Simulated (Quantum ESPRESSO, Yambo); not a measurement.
Two runs on AlN (F-43m).

```
Al N
1.0
     0.00000    2.18399    2.18399
     2.18399    0.00000    2.18399
     2.18399    2.18399    0.00000
Al N
1 1
Direct
  0.00000 0.00000 0.00000
  0.75000 0.75000 0.75000
```

The cell and positions are those that the Materials Project relaxed with its own functionals (PBE, PBE+U or r2SCAN), kept fixed. This is not the form that AlN usually takes at ambient conditions.

The first (Yambo, G0W0 on PBE, norm-conserving files, 6×6×6 mesh, 58 bands, screening to 142.9 eV, Godby-Needs plasmon pole) moved the gap on the mesh from 3.32 eV to 4.40 eV.

Q: What gap does the second give (Yambo, G0W0 on PBE, norm-conserving files, 6×6×6 mesh, 137 bands, screening to 217.7 eV, Godby-Needs plasmon pole)?

4.58 eV, that is +0.18 eV from the first. More bands and a higher cutoff deepen the correlation part, unequally for the two edges.

In the G0W0 run levels were corrected at 2 k points alone, so a gap called «on the mesh» is the least over those, and an edge elsewhere would be missed.

Measured cost of this study's runs, whether or not they are used above (PBE, AlN, 2 atoms, cutoff 72 Ry), all on 8 MPI ranks of Arm Neoverse V1, shared host:

| program | run | k-mesh | bands | wall time |
| --- | --- | --- | --- | --- |
| Quantum ESPRESSO's pw.x | SCF | 8×8×8 | – | 1.8 s |
| Quantum ESPRESSO's pw.x | states at fixed density | 6×6×6 | 137 | 4.6 s |

Each time is that of one step. Some steps read the files of earlier runs, which need not all be listed here.

[Paths, hosts, dates, memory and timing lines, banners, echoed tables and standing remarks are left out of the program output.]

[Logs are printed without paths, hosts, clocks, repeated set-up lines and the standing remarks that a program may print on its own settings, such as how far it seeks lower states.]

[Runs of the session that timed out or met a known fault of the program may be left out.]

[Hosts, paths, dates, database ids (printed as entryN), source tags and the programs' standing remarks are cut or masked in the printed files.]

[This study's Quantum ESPRESSO runs used version 7.5.]
